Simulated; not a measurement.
**How fast states decay through Ag2S**

Aim: the decay constants that govern tunnelling through Ag2S.

Program: an electronic-structure code. Level of theory: PBE DFT, plane waves, PAW files, in the first sound run; inputs show where later runs differ. Results are calculated unless marked as measured.

Most raw output is cut from this account.

**1. Set-up**

The structure is triclinic, space group P1 (No. 1). The conventional cell has a = 4.241 Å, b = 4.264 Å, c = 7.680 Å, α = 89.15°, β = 89.60°, γ = 68.38°. Nearest to Ag lie 2 S at 2.44 Å. Nearest to Ag lie 3 S at 2.51 to 2.77 Å. Nearest to Ag lie 3 S at 2.51 to 2.75 Å. Ag has 2 S at 2.42 to 2.43 Å nearest. Nearest to S lie 5 Ag at 2.42 to 2.75 Å. S has 5 Ag at 2.43 to 2.77 Å nearest. Farther neighbours and most contacts between anions are not listed.

**2. Band edges**

The energy window and the wavevectors of the next steps follow from the band edges, so these are searched first, off the mesh as well.

input.yaml reads:

```yaml
crystal:
  lattice:
    - [4.241457, 0.0, 0.0]
    - [1.570822, 3.963611, 0.0]
    - [0.054, 0.101361, 7.67879]
  atoms:
    - { symbol: Ag, position: [0.763461, 0.720585, 0.73929] }
    - { symbol: Ag, position: [0.369517, 0.321353, 0.971102] }
    - { symbol: Ag, position: [0.154253, 0.119195, 0.506593] }
    - { symbol: Ag, position: [0.755153, 0.714465, 0.238191] }
    - { symbol: S, position: [0.543361, 0.510981, 0.492555] }
    - { symbol: S, position: [0.976755, 0.92592, 0.989771] }
kpoints:
  mp_grid: { grid: [6, 6, 3] }
  band_path: { path: [VBM, CBM], npoints: 30 }
scf:
  occupations: { method: fixed }
hamiltonian:
  xc: pbe
output:
  eigenvalues: true
```

Command:

```sh
$ dft run input.yaml --threads 2 --pin off --max-ram 4096MiB --backend cpu --events-out ev --progress --plain --runs-dir out
```

Elapsed: 2.3 min, on 2 threads of Intel Xeon Platinum 8488C (Sapphire Rapids), shared host; peak memory 0.64 GiB.

This step gave:

```
free energy         : -32166.6788 eV
Fermi energy        : 9.675 eV
gap on the k-mesh   : 1.332 eV
gap on path         : 1.276 eV, by band count; negative where bands overlap
direct gap on path  : 1.341 eV
edge places on path : 0, 0.8512 1/A along the path
```

Electronic bands along the path, in eV, zero at the Fermi level (highest filled level under fixed occupations); v1 is the highest filled band, c1 the lowest empty one:

```csv
point,v4,v3,v2,v1,c1,c2,c3,c4
VBM,-1.63,-1.02,-0.49,0.00,2.21,2.88,3.16,4.47
halfway,-1.40,-1.21,-0.65,-0.16,2.04,2.90,4.13,4.71
CBM,-1.07,-0.85,-0.38,-0.06,1.28,1.71,4.96,5.39
```

The searched edges give 1.28 eV, under the 1.33 eV of the mesh, which misses an edge.

**3. Decaying states in the gap**

This step: PBE DFT, plane waves, PAW files; complex bands by layer matching along the plane's normal.

The same crystal is laid in a cell whose first two vectors span the (001) plane (indices of the standard conventional cell, whose axes can be ordered otherwise than in the bulk input). At fixed energy and wavevector in the plane the solver finds all kz, real and complex. A few wavevectors are listed, (0, 0), (0.0547, 0.0547) and (0, -0.5) in units of the plane's reciprocal vectors; the slowest state needn't be among them.

input.yaml reads:

```yaml
crystal:
  lattice:
    - [4.241457, 0.0, 0.0]
    - [1.570822, 3.963611, 0.0]
    - [-0.054, -0.101361, 7.67879]
  atoms:
    - { symbol: Ag, position: [0.236539, 0.279415, 0.73929] }
    - { symbol: Ag, position: [0.630483, 0.678647, 0.971102] }
    - { symbol: Ag, position: [0.845747, 0.880805, 0.506593] }
    - { symbol: Ag, position: [0.244847, 0.285535, 0.238191] }
    - { symbol: S, position: [0.456639, 0.489019, 0.492555] }
    - { symbol: S, position: [0.023245, 0.07408, 0.989771] }
kpoints:
  mp_grid: { grid: [6, 6, 3] }
scf:
  occupations: { method: fixed }
hamiltonian:
  xc: pbe
output:
  eigenvalues: true
  transmission:
    leads: [[0, 0]]
    kpoints: [[0.0, 0.0], [0.0547, 0.0547], [0.0, -0.5]]
    e_range: [-1.0, 2.28]
    de: 0.07
```

It took 41 s on 2 threads; peak memory 0.59 GiB; 53 s of CPU time.

This step gave:

| Item | Value |
| --- | --- |
| level to which the leads are filled | 0.6660 eV from the Fermi level |
| decay constant at the filling level, zone centre | 0.2737 Å⁻¹ |
| decay constant at the filling level, slowest listed point | 0.2113 Å⁻¹ |

K parallel (0, 0); values up to 1.5 1/Å, a degenerate pair printed once or twice; energies at which all values exceed this have no row. Im kz of the slowest decaying states against energy, zero at the highest filled level on the SCF mesh:

```csv
energy (eV),decay 1 (Å⁻¹),decay 2 (Å⁻¹),decay 3 (Å⁻¹),decay 4 (Å⁻¹)
-1.00,0.112,0.344,0.451,0.951
-0.79,0.0429,0.311,0.424,0.973
-0.51,0.0289,0.190,0.399,0.995
-0.30,0.383,1.01,1.18,1.33
-0.09,0.106,0.133,0.366,1.02
-0.02,0.0953,0.162,0.360,1.02
0.12,0.213,0.252,0.347,1.02
0.40,0.268,0.315,0.407,1.03
0.61,0.285,0.290,0.489,1.04
0.82,0.248,0.300,0.558,1.04
1.10,0.174,0.297,0.638,1.05
1.31,0.0560,0.273,0.693,1.02
1.52,0.381,0.745,0.986,1.05
1.73,0.457,0.796,0.952,1.06
2.01,0.120,0.518,0.866,0.906
2.22,0.161,0.552,0.871,0.921
```

K parallel (0.0547, 0.0547); values up to 1.5 1/Å, a degenerate pair printed once or twice; energies at which all values exceed this have no row. Table of Im kz of the slowest decaying states by energy, zero at the highest filled level on the SCF mesh:

```csv
energy (eV),decay 1 (Å⁻¹),decay 2 (Å⁻¹),decay 3 (Å⁻¹),decay 4 (Å⁻¹)
-1.00,0.094,0.351,0.438,0.928
-0.86,0.0207,0.333,0.419,0.943
-0.72,0.299,0.404,0.957,0.979
-0.58,0.242,0.392,0.968,0.991
-0.51,0.0418,0.200,0.387,0.973
-0.37,0.378,0.983,1.01,1.18
-0.23,0.0801,0.368,0.991,1.01
-0.09,0.156,0.177,0.356,0.998
-0.02,0.133,0.193,0.204,0.350
0.05,0.212,0.220,0.225,0.344
0.19,0.258,0.258,0.312,0.330
0.26,0.271,0.272,0.322,0.350
0.40,0.292,0.295,0.305,0.415
0.54,0.285,0.307,0.310,0.470
0.68,0.262,0.319,0.322,0.519
0.82,0.234,0.327,0.329,0.563
0.96,0.199,0.331,0.332,0.604
1.03,0.178,0.332,0.332,0.624
1.17,0.120,0.330,0.331,0.662
1.31,0.322,0.327,0.699,1.02
1.45,0.307,0.317,0.736,0.990
1.59,0.233,0.342,0.774,0.961
1.73,0.424,0.818,0.928,1.06
1.80,0.447,0.848,0.903,1.06
1.94,0.484,0.877,0.884,1.07
2.08,0.0994,0.104,0.512,0.883
2.22,0.139,0.141,0.536,0.889
```

K parallel (0.0547, 0.0547). Table of Re kz of states that move upwards by energy, zero at the highest filled level on the SCF mesh:

```csv
energy (eV),channel 1 (Å⁻¹),channel 2 (Å⁻¹),channel 3 (Å⁻¹)
-1.00,0.110,-,-
-0.86,0.205,-,-
-0.79,0.0633,0.245,-
-0.65,0.130,0.324,-
-0.58,0.160,0.371,-
-0.44,0.227,-,-
-0.30,-0.318,0.214,0.327
-0.23,-0.258,0.342,-
-0.09,-0.0993,-,-
-0.02,-,-,-
0.12,-,-,-
0.19,-,-,-
0.33,-,-,-
0.47,-,-,-
0.54,-,-,-
0.68,-,-,-
0.75,-,-,-
0.89,-,-,-
1.03,-,-,-
1.10,-,-,-
1.24,-,-,-
1.31,0.0752,-,-
1.45,0.168,-,-
1.52,0.201,-,-
1.66,0.261,-,-
1.80,0.174,0.322,-
1.87,0.235,0.358,-
2.01,-,-,-
2.08,-,-,-
2.22,-,-,-
```

K parallel (0, -0.5); values up to 1.5 1/Å, a degenerate pair printed once or twice; energies at which all values exceed this have no row. Im kz of the slowest decaying states against energy, zero at the highest filled level on the SCF mesh:

```csv
energy (eV),decay 1 (Å⁻¹),decay 2 (Å⁻¹),decay 3 (Å⁻¹),decay 4 (Å⁻¹)
-1.00,0.187,0.224,0.761,0.950
-0.86,0.211,0.294,0.789,0.980
-0.72,0.231,0.299,0.818,1.01
-0.58,0.242,0.266,0.847,1.04
-0.51,0.116,0.245,0.317,0.861
-0.37,0.248,0.387,0.890,1.09
-0.23,0.0236,0.246,0.419,0.919
-0.09,0.237,0.439,0.947,1.10
-0.02,0.231,0.447,0.961,1.10
0.05,0.174,0.229,0.453,0.975
0.19,0.229,0.313,0.463,1.00
0.26,0.229,0.355,0.468,1.02
0.40,0.226,0.414,0.482,1.04
0.54,0.220,0.443,0.509,1.07
0.68,0.211,0.451,0.546,1.08
0.82,0.200,0.452,0.583,1.07
0.96,0.186,0.450,0.617,1.06
1.03,0.177,0.448,0.633,1.05
1.17,0.157,0.442,0.662,1.04
1.31,0.130,0.435,0.689,1.04
1.45,0.0897,0.426,0.713,1.03
1.59,0.417,0.736,1.02,1.09
1.73,0.0443,0.405,0.757,1.01
1.80,0.0494,0.399,0.766,1.01
1.94,0.0282,0.385,0.785,1.00
2.08,0.369,0.802,0.997,1.08
2.22,0.0196,0.351,0.817,0.991
```

At the listed wavevectors the last open channel is at -0.02 eV and the next at +1.31 eV on the grid. At +0.68 eV, the grid energy nearest the filling level (the middle of the gap on the SCF mesh), the slowest state at the listed wavevectors decays with κ = 0.211 Å⁻¹, its amplitude falling by e over 4.7 Å. Through 1 nm of this crystal that state's transmission falls by exp(−2 × 0.211 Å⁻¹ × 10 Å) = 0.015.

**4. Decay over the two-dimensional zone**

The listed points could miss the slowest state, so one energy near mid-gap is solved on a mesh of 12×12.

Edit input.yaml of step 3 so:

```diff
@@ -20,6 +20,2 @@
   eigenvalues: true
-  transmission:
-    leads: [[0, 0]]
-    kpoints: [[0.0, 0.0], [0.0547, 0.0547], [0.0, -0.5]]
-    e_range: [-1.0, 2.28]
-    de: 0.07
+  transmission: { leads: [[0, 0]], kmesh: [12, 12], e_range: [0.64, 0.65], de: 0.05 }
```

Elapsed: 70 s, on 2 threads; peak memory 0.63 GiB.

Numbers from this step:

```
least decay constant on the mesh : 0.2139 Å⁻¹
```

Slowest decay constant (1/Å; 0 where a channel is open) over k1 and k2. At 0.6400 eV from the Fermi level.

Ten even steps from '0' (0.214) to '9' (0.401):
```
787520036886
876422369548
654344674358
322468752497
102587525763
003685358630
136752578520
379425786422
685347644345
884596322467
768863002578
678631013687
```
Columns: k1 (b1) from -0.5 to 0.417; rows upwards: k2 (b2) from -0.5 to 0.417.

The least value on the mesh is 0.214 Å⁻¹ at +0.64 eV. At that energy the listed points give about 0.214 Å⁻¹ by interpolation, so the mesh holds no clearly slower state.

**5. Band edges at another level**

Against step 2, at the same geometry, the functional changes.

Total energies of two functionals don't compare.

This step: LDA DFT, plane waves, PAW files.

The edges again with LDA, at the same atoms.

input.yaml reads:

```yaml
crystal:
  lattice:
    - [4.241457, 0.0, 0.0]
    - [1.570822, 3.963611, 0.0]
    - [0.054, 0.101361, 7.67879]
  atoms:
    - { symbol: Ag, position: [0.763461, 0.720585, 0.73929] }
    - { symbol: Ag, position: [0.369517, 0.321353, 0.971102] }
    - { symbol: Ag, position: [0.154253, 0.119195, 0.506593] }
    - { symbol: Ag, position: [0.755153, 0.714465, 0.238191] }
    - { symbol: S, position: [0.543361, 0.510981, 0.492555] }
    - { symbol: S, position: [0.976755, 0.92592, 0.989771] }
kpoints:
  mp_grid: { grid: [6, 6, 3] }
  band_path: { path: [VBM, CBM], npoints: 30 }
scf:
  occupations: { method: fixed }
hamiltonian:
  xc: lda
output:
  eigenvalues: true
```

Elapsed: 2.1 min, on 2 threads; peak memory 0.61 GiB.

This step gave:

```yaml
free_energy: -31571.2519 eV
fermi_energy: 9.332 eV
gap_on_the_k_mesh: 1.153 eV
gap_on_path: 1.130 eV, by band count; negative where bands overlap
direct_gap_on_path: 1.182 eV
edge_places_on_path: 0, 0.8424 1/A along the path
```

Electronic bands along the path, in eV, zero at the Fermi level (highest filled level under fixed occupations); v1 is the highest filled band, c1 the lowest empty one:

```csv
point,v4,v3,v2,v1,c1,c2,c3,c4
VBM,-1.65,-1.03,-0.51,0.00,2.08,2.76,3.00,4.36
halfway,-1.40,-1.23,-0.66,-0.16,1.96,2.76,4.01,4.59
CBM,-1.08,-0.90,-0.39,-0.05,1.13,1.57,4.90,5.27
```

The searched edges give 1.13 eV, under the 1.15 eV of the mesh, which misses an edge.

**6. Complex bands at another level**

This step: LDA DFT, plane waves, PAW files; complex bands by layer matching along the plane's normal.

The complex bands at that level, over its own gap, at (0, 0) and (0.0469, 0.0469).

input.yaml reads:

```yaml
crystal:
  lattice:
    - [4.241457, 0.0, 0.0]
    - [1.570822, 3.963611, 0.0]
    - [-0.054, -0.101361, 7.67879]
  atoms:
    - { symbol: Ag, position: [0.236539, 0.279415, 0.73929] }
    - { symbol: Ag, position: [0.630483, 0.678647, 0.971102] }
    - { symbol: Ag, position: [0.845747, 0.880805, 0.506593] }
    - { symbol: Ag, position: [0.244847, 0.285535, 0.238191] }
    - { symbol: S, position: [0.456639, 0.489019, 0.492555] }
    - { symbol: S, position: [0.023245, 0.07408, 0.989771] }
kpoints:
  mp_grid: { grid: [6, 6, 3] }
scf:
  occupations: { method: fixed }
hamiltonian:
  xc: lda
output:
  eigenvalues: true
  transmission:
    leads: [[0, 0]]
    kpoints: [[0.0, 0.0], [0.0469, 0.0469]]
    e_range: [-1.0, 2.13]
    de: 0.06
```

Run time: 30 s. Hardware: 2 threads; peak memory 0.56 GiB.

This step gave:

| Item | Value |
| --- | --- |
| level to which the leads are filled | 0.5767 eV from the Fermi level |
| decay constant at the filling level, zone centre | 0.2599 Å⁻¹ |
| decay constant at the filling level, slowest listed point | 0.2529 Å⁻¹ |

K parallel (0, 0); values up to 1.5 1/Å, a degenerate pair printed once or twice; energies at which all values exceed this have no row. Im kz of the slowest decaying states against energy, zero at the highest filled level on the SCF mesh:

```csv
energy (eV),decay 1 (Å⁻¹),decay 2 (Å⁻¹),decay 3 (Å⁻¹),decay 4 (Å⁻¹)
-1.000,0.0906,0.337,0.445,0.947
-0.820,0.313,0.419,0.966,1.06
-0.580,0.234,0.391,0.985,1.11
-0.400,0.0423,0.0436,0.375,0.997
-0.220,0.358,1.01,1.19,1.32
0.020,0.148,0.178,0.335,1.01
0.200,0.230,0.299,0.314,1.02
0.380,0.261,0.289,0.392,1.02
0.620,0.249,0.285,0.487,1.03
0.800,0.208,0.293,0.546,1.03
0.980,0.150,0.292,0.599,1.04
1.220,0.271,0.663,1.03,1.04
1.400,0.0909,0.307,0.709,0.999
1.580,0.412,0.753,0.969,1.05
1.820,0.101,0.480,0.811,0.928
2.000,0.148,0.517,0.856,0.898
```

K parallel (0, 0). Re kz of states that move upwards against energy, zero at the highest filled level on the SCF mesh:

```csv
energy (eV),channel 1 (Å⁻¹),channel 2 (Å⁻¹),channel 3 (Å⁻¹)
-1.00,0.0971,-,-
-0.94,0.144,-,-
-0.82,0.0325,0.217,-
-0.76,0.0710,0.250,-
-0.64,0.122,0.317,-
-0.58,0.144,0.354,-
-0.52,0.167,-,-
-0.40,0.217,-,-
-0.34,-0.374,0.143,0.249
-0.22,-0.277,0.268,0.385
-0.16,-0.225,0.330,-
-0.10,-0.160,-,-
0.02,-,-,-
0.08,-,-,-
0.20,-,-,-
0.26,-,-,-
0.32,-,-,-
0.44,-,-,-
0.50,-,-,-
0.62,-,-,-
0.68,-,-,-
0.80,-,-,-
0.86,-,-,-
0.92,-,-,-
1.04,-,-,-
1.10,-,-,-
1.22,0.0979,-,-
1.28,0.137,-,-
1.34,0.169,-,-
1.46,0.155,0.226,-
1.52,0.222,0.255,-
1.64,0.311,0.326,-
1.70,0.362,-,-
1.76,-,-,-
1.88,-,-,-
1.94,-,-,-
2.06,-,-,-
2.12,-,-,-
```

K parallel (0.0469, 0.0469); values up to 1.5 1/Å, a degenerate pair printed once or twice; energies at which all values exceed this have no row. Table of Im kz of the slowest decaying states by energy, zero at the highest filled level on the SCF mesh:

```csv
energy (eV),decay 1 (Å⁻¹),decay 2 (Å⁻¹),decay 3 (Å⁻¹),decay 4 (Å⁻¹)
-1.00,0.0741,0.342,0.437,0.927
-0.82,0.317,0.410,0.946,0.966
-0.70,0.287,0.395,0.957,0.977
-0.52,0.0372,0.203,0.377,0.971
-0.40,0.0343,0.0663,0.367,0.979
-0.22,0.00343,0.0830,0.352,0.989
-0.04,0.0708,0.173,0.189,0.335
0.02,0.168,0.199,0.208,0.328
0.08,0.220,0.225,0.226,0.322
0.26,0.262,0.263,0.3,0.341
0.38,0.280,0.282,0.283,0.399
0.56,0.253,0.299,0.301,0.470
0.74,0.215,0.311,0.313,0.531
0.86,0.182,0.315,0.316,0.568
1.04,0.108,0.316,0.316,0.619
1.16,0.311,0.313,0.652,1.04
1.34,0.292,0.299,0.699,1.00
1.52,0.163,0.333,0.746,0.970
1.64,0.405,0.779,0.946,1.05
1.82,0.0472,0.463,0.842,0.896
1.94,0.105,0.113,0.491,0.870
2.12,0.150,0.153,0.524,0.878
```

K parallel (0.0469, 0.0469). The Re kz of states that move upwards by energy, zero at the highest filled level on the SCF mesh:

```csv
energy (eV),channel 1 (Å⁻¹),channel 2 (Å⁻¹),channel 3 (Å⁻¹)
-1.00,0.117,-,-
-0.88,0.0318,0.196,-
-0.70,0.120,0.295,-
-0.58,0.166,0.370,-
-0.40,0.245,-,-
-0.28,-0.309,0.242,0.337
-0.10,-0.136,-,-
0.02,-,-,-
0.20,-,-,-
0.32,-,-,-
0.50,-,-,-
0.62,-,-,-
0.80,-,-,-
0.92,-,-,-
1.10,-,-,-
1.22,0.118,-,-
1.40,0.210,-,-
1.52,0.261,-,-
1.70,0.225,0.344,-
1.82,0.357,-,-
2.00,-,-,-
2.12,-,-,-
```

At the listed wavevectors the last open channel is at -0.04 eV and the next at +1.16 eV on the grid. At +0.56 eV, the grid energy nearest the filling level (the middle of the gap on the SCF mesh), the slowest state at the listed wavevectors decays with κ = 0.253 Å⁻¹, its amplitude falling by e over 4.0 Å; the first such run, plane (001), gave 0.262 Å⁻¹ over as many of its listed wavevectors.

(Continued in part 2 of 2.)

[Logs are printed without paths, hosts, clocks, repeated set-up lines and the standing remarks that a program may print on its own settings, such as how far it seeks lower states.]

[Hosts, paths, dates, database ids (printed as entryN), source tags and the programs' standing remarks are cut or masked in the printed files.]
